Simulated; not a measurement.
# AgBr: photoexcited carriers and the lattice, part 2 of 3

What does a dense electron–hole plasma do to the lattice of AgBr? The cell was relaxed beforehand at this level; its volume lies 9.8 % under that of the starting entry.

DFT LDA, scalar-relativistic, plane waves, PAW.

So far. Step 3 (Self-consistent run, excited electrons 0 e/cell): At this level the gap is 0.68 eV on the k-mesh of the self-consistent run, which can miss the band edges. The relaxed cell has a = 6.029 Å (conventional setting).

## 4. Phonons, excited electrons 0 e/cell

Small displacements give forces, and their differences give the force constants; the supercell sets the range that they can have.

input.yaml

```yaml
crystal:
  lattice:
    - [0.0, 3.0143333333, 3.0143333333]
    - [3.0143333333, 0.0, 3.0143333333]
    - [3.0143333333, 3.0143333333, 0.0]
  atoms:
    - { symbol: Ag, position: [0.0, 0.0, 0.0] }
    - { symbol: Br, position: [0.25, 0.25, 0.25] }
kpoints:
  mp_grid: { grid: [10, 10, 10] }
hamiltonian:
  xc: lda
scf:
  occupations: { method: fermi_dirac, width: 0.026 }
  n_extra_bands: 8
output:
  eigenvalues: true
phonons:
  method: fd
  supercell: [2, 2, 2]
  temperatures: { t_max: 1000, t_step: 50 }
  qpath:
    path:
      - [[0.0, 0.0, 0.0], [-0.5, -0.5, 0.0], [-0.375, -0.375, 0.25]]
      - [[-0.375, 0.0, 0.375], [0.0, 0.0, 0.0], [0.0, 0.0, 0.5], [-0.5, -0.25, 0.25], [-0.5, -0.5, 0.0]]
    npoints: 10
```

Command:

```bash
dft run input.yaml --threads 4 --pin off --max-ram 8192MiB --backend cpu --events-out ev --progress --plain --runs-dir out
```

Numbers of over 12 decimals in the logs are rounded to 6 here.

Output:

```text
Warning: phonons: the dynamical matrix that this run interpolates holds no multipole term above the dipole-dipole one, and a site of this crystal is no centre of inversion, so its interpolated transverse optical and acoustic branches and sound speeds can stay off near Gamma, and the density of states and the thermodynamics with them. What a run solves at a wave vector of phonons.qpoints, Gamma apart, where the deck admits one, is free of this, and under fd what a larger phonons.supercell samples
[...]
Crystal: 16 atoms, lattice volume = 438.222 Å³
Basis set: ecut = 420 eV, 8609 PW (Γ)
Bands: 168, of which v1, the nominal top of the filled ones, is band 104 counted from 1 (103 counted from 0)
Symmetry: 192 space group operations
k-points: 10 of 125 (time reversal used)
[...]
SCF iter   1: F=—  HF=-81219.291401 eV  |F-HF|=—  |Δ(HF+E_count)|=         —  Δρ=9.05e-9  dr2=2.08e-13  ethr=1.00e-12  ⟨swp⟩=3.0  Hψ=3870  notcnv=0
[...]
SCF iter   2: F=-81219.291401 eV  HF=-81219.291401 eV  |F-HF|=0.00e0  |Δ(HF+E_count)|=    0.00e0  Δρ=3.76e-9  dr2=3.82e-14  ethr=1.00e-12  ⟨swp⟩=2.1  Hψ=2762  notcnv=0
SCF 1 converged in 2 iterations: F = -81219.291401 eV  dr2 = 3.82e-14
[...]
Crystal: 2 atoms, lattice volume = 54.778 Å³
Basis set: ecut = 420 eV, 1067 PW (Γ), exchange–correlation on 60×60×60 points (8 copies of the dense FFT grid, shifted against one another)
Bands: 21, of which v1, the nominal top of the filled ones, is band 13 counted from 1 (12 counted from 0)
Symmetry: 24 space group operations
k-points: 47 of 1000 (time reversal used)
[...]
SCF iter   2: F=-10152.411424 eV  HF=-10152.411424 eV  |F-HF|=3.07e-10  |Δ(HF+E_count)|=   8.39e-9  Δρ=9.05e-7  dr2=3.52e-10  ethr=1.14e-12  ⟨swp⟩=7.6  Hψ=4529  notcnv=0
SCF 2 converged in 2 iterations: F = -10152.411424 eV  dr2 = 3.52e-10
[...]
k-points: 171 of 1000 (irreducible under 4 space group operations, time reversal used)
[...]
SCF iter   3: F=-10152.411424 eV  HF=-10152.411424 eV  |F-HF|=1.27e-11  |Δ(HF+E_count)|=  1.64e-11  Δρ=3.69e-7  dr2=3.46e-11  ethr=1.00e-12  ⟨swp⟩=1.0  Hψ=7312  notcnv=0
SCF 3 converged in 3 iterations: F = -10152.411424 eV  dr2 = 3.46e-11
NSCF: frozen V_eff on 2 k-points
DFPT response loops at Γ: preconditioner auto → none (the input reference at scf.mixing.eps_inf says where Resta's filter doesn't serve); β = 0.50; Broyden in place of MSR1
── the response to a field inside a basis, on 12×12×12 k-points: an SCF that follows is theirs, and a resumed run solves both again ──
Bands: 14, of which v1, the nominal top of the filled ones, is band 13 counted from 1 (12 counted from 0)
k-points: 182
[...]
Eigensolver: Dense (182 Hₖ)
SCF iter   1: F=—  HF=-10152.409187 eV  |F-HF|=—  |Δ(HF+E_count)|=         —  Δρ=1.75e-4  dr2=2.09e-6  ethr=1.00e-1
[...]
SCF iter   4: F=-10152.409188 eV  HF=-10152.409188 eV  |F-HF|=7.42e-9  |Δ(HF+E_count)|=   1.64e-8  Δρ=5.08e-6  dr2=1.05e-8  ethr=8.39e-10
SCF 1 converged in 4 iterations: F = -10152.409188 eV  dr2 = 1.05e-8
[...]
Symmetry: 6 space group operations
k-points: 19 of 125 (time reversal used)
[...]
SCF iter   8: F=-81219.291391 eV  HF=-81219.291391 eV  |F-HF|=0.00e0  |Δ(HF+E_count)|=  1.46e-11  Δρ=1.47e-8  dr2=1.02e-12  ethr=1.00e-12  ⟨swp⟩=5.9  Hψ=10631  notcnv=0
SCF 2 converged in 8 iterations: F = -81219.291391 eV  dr2 = 1.02e-12
[...]
SCF iter   4: F=-81219.291391 eV  HF=-81219.291391 eV  |F-HF|=2.91e-11  |Δ(HF+E_count)|=    0.00e0  Δρ=1.42e-8  dr2=5.13e-13  ethr=1.00e-12  ⟨swp⟩=5.0  Hψ=10349  notcnv=0
SCF 3 converged in 4 iterations: F = -81219.291391 eV  dr2 = 5.13e-13
[...]
SCF iter   8: F=-81219.291386 eV  HF=-81219.291386 eV  |F-HF|=2.91e-11  |Δ(HF+E_count)|=  1.46e-11  Δρ=8.32e-9  dr2=4.17e-13  ethr=1.00e-12  ⟨swp⟩=5.1  Hψ=9805  notcnv=0
SCF 4 converged in 8 iterations: F = -81219.291386 eV  dr2 = 4.17e-13
[...]
SCF iter   3: F=-81219.291386 eV  HF=-81219.291386 eV  |F-HF|=2.91e-11  |Δ(HF+E_count)|=  1.46e-11  Δρ=2.98e-8  dr2=2.30e-12  ethr=1.00e-12  ⟨swp⟩=6.0  Hψ=11756  notcnv=0
SCF 5 converged in 3 iterations: F = -81219.291386 eV  dr2 = 2.30e-12
SCF converged after 2 iterations
Free energy (F): -81219.291401 eV
[...]
Internal energy: -81219.291401 eV  (E = F + TS)
E sigma→0 (E₀):  -81219.291401 eV
Entropy (-TS):   -0.000000 eV (-0.000 meV/atom)
Fermi energy:    6.441726 eV
[...]
--- Band table (eV; the first three rows and the last of 10) ---
  k-point 0: bands = [... 100 lower, 5.3271, 6.0842, 6.0842, 6.0842, 6.7609, 9.0636, 9.0636, 9.0636, ... 60 higher]
  k-point 1: bands = [... 100 lower, 5.4065, 5.5859, 6.0154, 6.0154, 7.2891, 8.9888, 9.3894, 9.3894, ... 60 higher]
  k-point 2: bands = [... 100 lower, 5.6037, 5.6037, 5.8342, 5.8342, 8.0538, 8.6775, 10.0391, 10.0391, ... 60 higher]
  k-point 9: bands = [... 100 lower, 5.2709, 5.4581, 5.4581, 5.6601, 8.7386, 9.4243, 9.4243, 9.7227, ... 60 higher]
--- Phonons: 4 displaced members + reference (amplitude 0.0025 Å, Σ member SCF iterations 23) ---
  symmetry images taken by strict's conditions (phonons.symmetry_images: auto; settled by the asymmetry read); asymmetry of the core-correction force 6.4e-8 eV/Å at the most on a site, 6.4e-7 eV/Å summed over every site of the supercell
  ASR residual: 3.235e-5 → 0.000e0 eV/Å²; symmetrization residual: 1.505e-5 eV/Å²
  largest component of a force at the reference: 9.2e-17 eV/Å
  ASR residual per site (eV/Å²): 3.23e-5 8.16e-6
  Γ frequencies (cm⁻¹): 0.00 0.00 0.00 128.08 128.08 128.08
  Unit cell's response to a homogeneous field: 3 representative field directions (Σ response iterations 15)
  ε∞ (high-frequency dielectric tensor):
        5.503991    -0.000000     0.000000
       -0.000000     5.503991     0.000000
        0.000000     0.000000     5.503991
  ε⁰ (static dielectric tensor): not given — the deck does not say what the cell's rigid motions are, and on a molecule in a box or a wire the rigid rotations would enter the sum over the modes at Γ. For a crystal or a slab, whose only rigid motions are the translations, set phonons.rigid_motions: translations.
  Born effective charges Z* (e; rows j = field, columns β = displacement):
    site 0:
         1.28055   -0.00000   -0.00000
         0.00000    1.28055    0.00000
         0.00000    0.00000    1.28055
    site 1:
        -1.28055    0.00000    0.00000
        -0.00000   -1.28055   -0.00000
        -0.00000   -0.00000   -1.28055
  Z* charge neutrality: 3.454e-4 e pre-enforcement
  solved inside a basis spanned on the 10×10×10 k-mesh, on 12×12×12 k-points transformed towards the longest dipole: ε∞ is read to err by 1.4e-2, Z* by 2.0e-2 e; Z* is corrected for what the basis lacks
  optical modes at Γ without the LO–TO term, one row a degenerate level:
      ω (cm⁻¹)  modes    IR ((D/Å)²/amu)
        128.08      3             2.4726
  optical modes at Γ + LO–TO along q̂ = [1.0000, 0.0000, 0.0000]:
      ω (cm⁻¹)  modes    IR ((D/Å)²/amu)
        128.08      2             1.6484
        149.11      1             0.8242
  optical modes at Γ + LO–TO along q̂ = [0.0000, 1.0000, 0.0000]:
      ω (cm⁻¹)  modes    IR ((D/Å)²/amu)
        128.08      2             1.6484
        149.11      1             0.8242
  optical modes at Γ + LO–TO along q̂ = [0.0000, 0.0000, 1.0000]:
      ω (cm⁻¹)  modes    IR ((D/Å)²/amu)
        128.08      2             1.6484
        149.11      1             0.8242
  density of states and harmonic sums: on the 18×18×18 q-mesh, interpolated from the force constants of a 2×2×2 supercell (with the dipole–dipole term)
  largest difference from the sums on the solved wave vectors: F 5.20e-2 eV, S 8.39e-5 and C_V 3.19e-5 eV/K
  zero-point energy: 0.035557 eV/cell   skipped modes (ω ≤ 0): 7, of them read as no rigid motion or as one in doubt: 4 (4.115e-3 modes/cell left out, lowest -2.32 cm⁻¹)   left out of the sums: 7.72e-4 of the cell's modes: C_V's classical limit lies that fraction below 3 k_B per atom; for a crystal, a wire or a layer, F and S can be off by more, and a phonons.interpolated_qmesh denser along its periods is the remedy for the sampling
```

Wall time 1.9 min (4 threads of Arm Neoverse V2, shared host); peak memory 2.6 GiB.

This step gave:

```
free energy               : -81219.2914 eV
supercell atoms           : 16
Γ frequencies             : 0, 0, 0, 128.1, 128.1, 128.1 cm⁻¹ (negative: imaginary), no LO-TO term
ε static absent           : rigid_motions_undeclared
lowest on path            : -2.308 cm⁻¹
zero point energy         : 0.03556 eV/cell
point group               : -43m
unstable on mesh          : no
share imaginary           : 0
highest frequency         : 162.6 cm⁻¹
mean frequency            : 95.7 cm⁻¹
phonon gap                : 101.3, 128.1 cm⁻¹, widest gap in the spectrum
Debye temperature moment2 : 207 K, from the second moment of the spectrum
log mean frequency        : 69.3 cm⁻¹
```

LO-TO term included. Phonon branches along the path, in cm⁻¹:

```csv
point,branch 1,branch 2,branch 3,branch 4,branch 5,branch 6
Γ,0,0,0,128,128,149
halfway,7,7,72,142,142,149
X,16,16,102,149,156,156
halfway,16,27,100,146,154,159
U,16,42,94,144,152,162
jump to K,16,42,94,144,152,162
halfway,13,35,66,137,144,152
Γ,0,0,0,128,128,149
halfway,9,9,65,135,135,154
L,13,13,86,142,142,161
halfway,18,40,86,142,148,162
W,32,38,93,140,157,161
halfway,25,28,98,144,156,159
X,16,16,102,149,156,156
```

The phonon branches as a text plot (rows in cm⁻¹):

```
    159 |             *********               *******************
    152 |*******************   ***************         **      **
    145 |      **     ***********                 *****      ***
    139 |    **                *****        *******    ******
    132 | ***                    *****  ****
    125 |*                            **
    118 |
    111 |
    104 |            **                                        **
     97 |         ***  ***                                  ***
     90 |        *        **                           *****
     84 |       *           *                  ********
     77 |                    **              **
     70 |      *               *
     63 |    **                 *           *
     56 |                        *         *
     49 |   *              **
     42 |                **  ***  **      *           ****
     35 |               *       *                    *    ***
     29 |  *           *         *  *    *          *    *****
     22 |                         **               *   **     **
     15 | *      ****************   **  *     *********        **
      8 |      **                *****    ****
      1 |******                      *****
         Γ           X  U|K            Γ         L        W     X
```

Tetrahedra on 18 18 18, mean over bins of 2 cm⁻¹. Table of phonon density of states by wavenumber; read off at these points:

| wavenumber (cm⁻¹) | phonon density of states (1/cm⁻¹/cell) |
| --- | --- |
| -3.0 | 0 |
| 3.0 | 0.00611 |
| 9.0 | 0.0309 |
| 15.0 | 0.121 |
| 19.0 | 0.0618 |
| 25.0 | 0.0406 |
| 31.0 | 0.0329 |
| 37.0 | 0.0391 |
| 43.0 | 0.0432 |
| 49.0 | 0.00266 |
| 55.0 | 0.00376 |
| 59.0 | 0.00492 |
| 65.0 | 0.00729 |
| 71.0 | 0.0111 |
| 77.0 | 0.0184 |
| 83.0 | 0.0386 |
| 85.0 | 0.0699 |
| 89.0 | 0.0401 |
| 95.0 | 0.0208 |
| 101.0 | 0.00348 |
| 105.0 | 0 |
| 111.0 | 0 |
| 117.0 | 0 |
| 123.0 | 0 |
| 129.0 | 0.00629 |
| 135.0 | 0.0291 |
| 141.0 | 0.135 |
| 143.0 | 0.279 |
| 145.0 | 0.129 |
| 151.0 | 0.101 |
| 157.0 | 0.0644 |
| 161.0 | 0.171 |
| 163.0 | 0.0211 |

The highest branch reaches 163 cm⁻¹ on this path, between K and Γ. The lowest value on the path is -2.3 cm⁻¹ between Γ and X (imaginary, drawn negative).

## 5. Self-consistent run, excited carriers

input.yaml, the sections that differ from step 4:

```yaml
scf:
  occupations: { method: fermi_dirac, width: 0.026, conduction_electrons: 0.02 }
  n_extra_bands: 8
output:
  forces: true
  stress: true
  eigenvalues: true
  populations: true
# crystal, kpoints, hamiltonian: as in step 4
# phonons: removed
```

Output:

```text
[...]
Crystal: 2 atoms, lattice volume = 54.778 Å³
Basis set: ecut = 420 eV, 1067 PW (Γ)
Bands: 22, of which v1, the nominal top of the filled ones, is band 13 counted from 1 (12 counted from 0)
Symmetry: 24 space group operations
[...]
k-points: 47 of 1000 (time reversal used)
[...]
k-point 1: bands = [... 9 lower, 3.1971, 5.5690, 5.9974, 5.9974, 7.2816, 12.7591, 13.1608, 13.1608, ... 5 higher]
  k-point 2: bands = [... 9 lower, 3.1942, 4.8427, 5.8164, 5.8164, 8.0467, 12.3504, 13.4058, 13.4058, ... 5 higher]
  k-point 46: bands = [... 9 lower, 3.4621, 3.5116, 3.8233, 4.5796, 11.2997, 11.3940, 13.5061, 13.9946, ... 5 higher]
--- Löwdin populations: 2 sites ---
  site symbol       q [e]
     0     Ag     18.4986
     1     Br      7.3686
  spilling = 0.005108 (of n_electrons = 26.000000)
[key lines of the parts left out:]
SCF converged after 7 iterations
Free energy (F): -10152.387813 eV
Fermi energy:    6.710621 (holes 6.012569, electrons 7.408673) eV
P = ⅓ Tr σ = -0.0200 GPa (-0.200 kbar)
```

Elapsed: 1.4 s, on 4 threads; peak memory 0.35 GiB; 5.1 s of CPU time.

## 6. Phonons, excited electrons 0.02 e/cell

input.yaml, the sections that differ from step 5:

```yaml
output:
  eigenvalues: true
phonons:
  method: fd
  supercell: [2, 2, 2]
  temperatures: { t_max: 1000, t_step: 50 }
  qpath:
    path:
      - [[0.0, 0.0, 0.0], [-0.5, -0.5, 0.0], [-0.375, -0.375, 0.25]]
      - [[-0.375, 0.0, 0.375], [0.0, 0.0, 0.0], [0.0, 0.0, 0.5], [-0.5, -0.25, 0.25], [-0.5, -0.5, 0.0]]
    npoints: 10
# crystal, kpoints, hamiltonian, scf: as in step 5
```

Output:

```text
[...]
Crystal: 2 atoms, lattice volume = 54.778 Å³
Basis set: ecut = 420 eV, 1067 PW (Γ)
Bands: 22, of which v1, the nominal top of the filled ones, is band 13 counted from 1 (12 counted from 0)
Symmetry: 24 space group operations
k-points: 47 of 1000 (time reversal used)
[...]
largest component of a force at the reference: 7.7e-17 eV/Å
  ASR residual per site (eV/Å²): 1.92e-4 6.48e-5
  Γ frequencies (cm⁻¹): 0.00 0.00 0.00 126.24 126.24 126.24
[...]
zero-point energy: 0.035490 eV/cell   skipped modes (ω ≤ 0): 3   left out of the sums: 8.57e-5 of the cell's modes: C_V's classical limit lies that fraction below 3 k_B per atom; for a crystal, a wire or a layer, F and S can be off by more, and a phonons.interpolated_qmesh denser along its periods is the remedy for the sampling
[key lines of the parts left out:]
SCF converged after 2 iterations
Free energy (F): -81219.102504 eV
Fermi energy:    6.710734 (holes 6.012727, electrons 7.408740) eV
```

The job ended after 97 s (4 threads; peak memory 2.4 GiB).

## 7. Self-consistent run, excited carriers

input.yaml, the sections that differ from step 6:

```yaml
scf:
  occupations: { method: fermi_dirac, width: 0.026, conduction_electrons: 0.08 }
  n_extra_bands: 8
output:
  forces: true
  stress: true
  eigenvalues: true
  populations: true
# crystal, kpoints, hamiltonian: as in step 6
# phonons: removed
```

Output:

```text
[...]
Crystal: 2 atoms, lattice volume = 54.778 Å³
Basis set: ecut = 420 eV, 1067 PW (Γ)
Bands: 22, of which v1, the nominal top of the filled ones, is band 13 counted from 1 (12 counted from 0)
Symmetry: 24 space group operations
[...]
k-points: 47 of 1000 (time reversal used)
[...]
k-point 1: bands = [... 9 lower, 3.1314, 5.5197, 5.9456, 5.9456, 7.2607, 12.7418, 13.1434, 13.1434, ... 5 higher]
  k-point 2: bands = [... 9 lower, 3.1285, 4.7888, 5.7650, 5.7650, 8.0271, 12.3328, 13.3882, 13.3882, ... 5 higher]
  k-point 46: bands = [... 9 lower, 3.3983, 3.4464, 3.7734, 4.5247, 11.2807, 11.3672, 13.4909, 13.9792, ... 5 higher]
--- Löwdin populations: 2 sites ---
  site symbol       q [e]
     0     Ag     18.5123
     1     Br      7.3557
  spilling = 0.005077 (of n_electrons = 26.000000)
[key lines of the parts left out:]
SCF converged after 7 iterations
Free energy (F): -10152.272656 eV
Fermi energy:    6.938884 (holes 5.827460, electrons 8.050309) eV
P = ⅓ Tr σ = 0.0144 GPa (0.144 kbar)
```

Run time: 1.5 s. Hardware: 4 threads; peak memory 0.35 GiB; 5.2 s of CPU time.

## 8. Phonons, excited electrons 0.08 e/cell

input.yaml, the sections that differ from step 7:

```yaml
output:
  eigenvalues: true
phonons:
  method: fd
  supercell: [2, 2, 2]
  temperatures: { t_max: 1000, t_step: 50 }
  qpath:
    path:
      - [[0.0, 0.0, 0.0], [-0.5, -0.5, 0.0], [-0.375, -0.375, 0.25]]
      - [[-0.375, 0.0, 0.375], [0.0, 0.0, 0.0], [0.0, 0.0, 0.5], [-0.5, -0.25, 0.25], [-0.5, -0.5, 0.0]]
    npoints: 10
# crystal, kpoints, hamiltonian, scf: as in step 7
```

Output:

```text
[...]
Crystal: 2 atoms, lattice volume = 54.778 Å³
Basis set: ecut = 420 eV, 1067 PW (Γ)
Bands: 22, of which v1, the nominal top of the filled ones, is band 13 counted from 1 (12 counted from 0)
Symmetry: 24 space group operations
k-points: 47 of 1000 (time reversal used)
[...]
k-point 9: bands = [... 9 lower, -47.7535, -47.7535, -47.7534, -47.7533, -47.7533, -47.7533, -47.7532, -47.7532, ... 159 higher]
[...]
ASR residual: 3.439e-4 → 0.000e0 eV/Å²; symmetrization residual: 1.236e-5 eV/Å²
  largest component of a force at the reference: 6.6e-17 eV/Å
  ASR residual per site (eV/Å²): 3.44e-4 3.71e-5
  Γ frequencies (cm⁻¹): 0.00 0.00 0.00 131.11 131.11 131.11
[...]
[key lines of the parts left out:]
SCF converged after 2 iterations
Free energy (F): -81218.181252 eV
Fermi energy:    6.938861 (holes 5.827434, electrons 8.050288) eV
```

Run time: 95 s. Hardware: 4 threads; peak memory 2.4 GiB; 6.3 min of CPU time.

No LO-TO term. The phonon branches at the labelled points (cm⁻¹):

```csv
point,branch 1,branch 2,branch 3,branch 4,branch 5,branch 6
Γ,0,0,0,131,131,131
halfway,16,16,73,139,144,144
X,22,22,103,146,155,155
halfway,22,31,101,144,154,158
U,20,44,96,141,152,161
jump to K,20,44,96,141,152,161
halfway,13,31,70,139,141,149
Γ,0,0,0,131,131,131
halfway,11,11,63,138,138,144
L,16,16,88,144,144,157
halfway,21,41,90,141,149,160
W,35,41,96,138,157,160
halfway,29,32,100,142,156,158
X,22,22,103,146,155,155
```

The phonon branches as a text plot (rows in cm⁻¹):

```
    159 |            **********                 *****************
    152 |        ****  *****   **             **      ***
    145 |      ***********  **** *          ** *******        ***
    138 |   *****         ***   ****      *****       ********
    132 |****                     *********
    125 |
    118 |
    111 |
    105 |           ****                                       **
     98 |         **    ***                              ******
     91 |        *         **                       *****
     84 |       *            **                *****
     78 |                      *              *
     71 |      *                *            *
     64 |    **                             *
     57 |                        *
     51 |                         **       *
     44 |   *            ******           *           ******
     37 |               *      *                     *    ****
     30 |  *           *        *   *    *          *   **  ***
     24 |         *********      *                 *  **      ***
     17 | *  *****         *****  ** *  *     ********
     10 |  **                   *****     ****
      3 |**                         ******
         Γ           X  U|K            Γ         L        W     X
```

On this path the spectrum ends at 162 cm⁻¹ (between K and Γ). No branch goes imaginary on this path.

[end of part 2 of 3]

[Launcher and loader lines and one remark on files are left out of these logs.]

[Logs are printed without paths, hosts, clocks, repeated set-up lines and the standing remarks that a program may print on its own settings, such as how far it seeks lower states.]

[Hosts, paths, dates, database ids (printed as entryN), source tags and the programs' standing remarks are cut or masked in the printed files.]
